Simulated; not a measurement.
# Pt (Fm-3m, 1 atom in the cell): vibrational entropy S against temperature, fitted and tested on a withheld row

System: Pt (Fm-3m, 1 atom in the cell), 1 Pt in the cell. Cell as run: a = 2.770, b = 2.770, c = 2.770 Å, angles 60.0, 60.0, 60.0°, 1 atoms. From the study “Pt (Fm-3m, 1 atom in the cell): phonons and vibrational spectra”.

Method: DFT PBEsol, scalar-relativistic, plane waves, PAW. Settings shared by all rows: cutoff 420 eV, 24×24×24 k-mesh, 4×4×4 q-mesh, Methfessel-Paxton occupations, smearing width 0.2 eV. Spin-orbit coupling is left out, which can matter for the heavy elements here. These are harmonic frequencies at zero temperature: anharmonic shifts, linewidths and thermal expansion are left out.

Harmonic thermodynamic functions per atom, from the density of states. Interpolated from a 4×4×4 q mesh.

The table, with one value held back:

| temperature (K) | vibrational entropy S (J/mol-atom/K) |
| --- | --- |
| 0 | 0.00 |
| 50 | 5.42 |
| 100 | 15.96 |
| 200 | 30.93 |
| 300 | 40.57 |
| 400 | 47.57 |
| 500 | 53.06 |
| 600 | 57.56 |
| 700 | ? |
| 800 | 64.70 |
| 900 | 67.62 |
| 1000 | 70.24 |

Choose a law, fit it, and give the withheld vibrational entropy S (temperature = 700 K).

**Law.** At high temperature the harmonic entropy is S = 3R [ln(T/θ₀) + 1] + b/T², with kθ₀ the geometric mean of ħω, so S − 3R ln T is a straight line in 1/T² (3R = 24.943 J/(mol K), T in K). Only rows from 300 K up are used. In symbols, S − 3R ln T = c0 + c1 (10⁴/T²), with vibrational entropy S in J/mol-atom/K.

**Fit.** Least squares on 7 rows: the means are 0.0399084 for 10⁴/T² and -101.956 for S − 3R ln T; the sums about the means are Sxx = 0.00797109 and Sxy = 0.0283162. So c1 = Sxy/Sxx = 3.5524 and c0 = -101.956 − c1 × 0.0399084 = -102.097.

| temperature (K) | 10⁴/T² | S − 3R ln T | computed | fit | computed − fit |
| --- | --- | --- | --- | --- | --- |
| 300 | 0.11111 | -101.7017 | 40.57 | 40.569 | 0.001 |
| 400 | 0.0625 | -101.8775 | 47.57 | 47.573 | -0.003 |
| 500 | 0.04 | -101.9535 | 53.06 | 53.059 | 0.001 |
| 600 | 0.027778 | -102.0012 | 57.56 | 57.563 | -0.003 |
| 800 | 0.015625 | -102.0369 | 64.70 | 64.695 | 0.005 |
| 900 | 0.012346 | -102.0549 | 67.62 | 67.622 | -0.002 |
| 1000 | 0.01 | -102.0629 | 70.24 | 70.241 | -0.001 |

The intercept is 3R (1 − ln θ₀), so θ₀ = exp(1 − c0/3R) = 163 K, or 113 cm⁻¹.

**Prediction.** At temperature = 700 K, 10⁴/T² = 0.020408, the fit gives S − 3R ln T = -102.0245, so the law predicts 61.382 J/mol-atom/K. The computed value is 61.38 J/mol-atom/K, within one unit of its last digit of the prediction. The row lies between fitted rows, so this is an interpolation.

Measured cost: 4.8 min on 4 threads of Intel Xeon Platinum 8375C at 2.90GHz (Ice Lake), shared host (DFPT phonons, PBEsol, Pt, 1 atom, k-mesh 24×24×24, cutoff 420 eV, q-mesh 4×4×4).

[Hosts, paths, dates, database ids (printed as entryN), source tags and the programs' standing remarks are cut or masked in the printed files.]
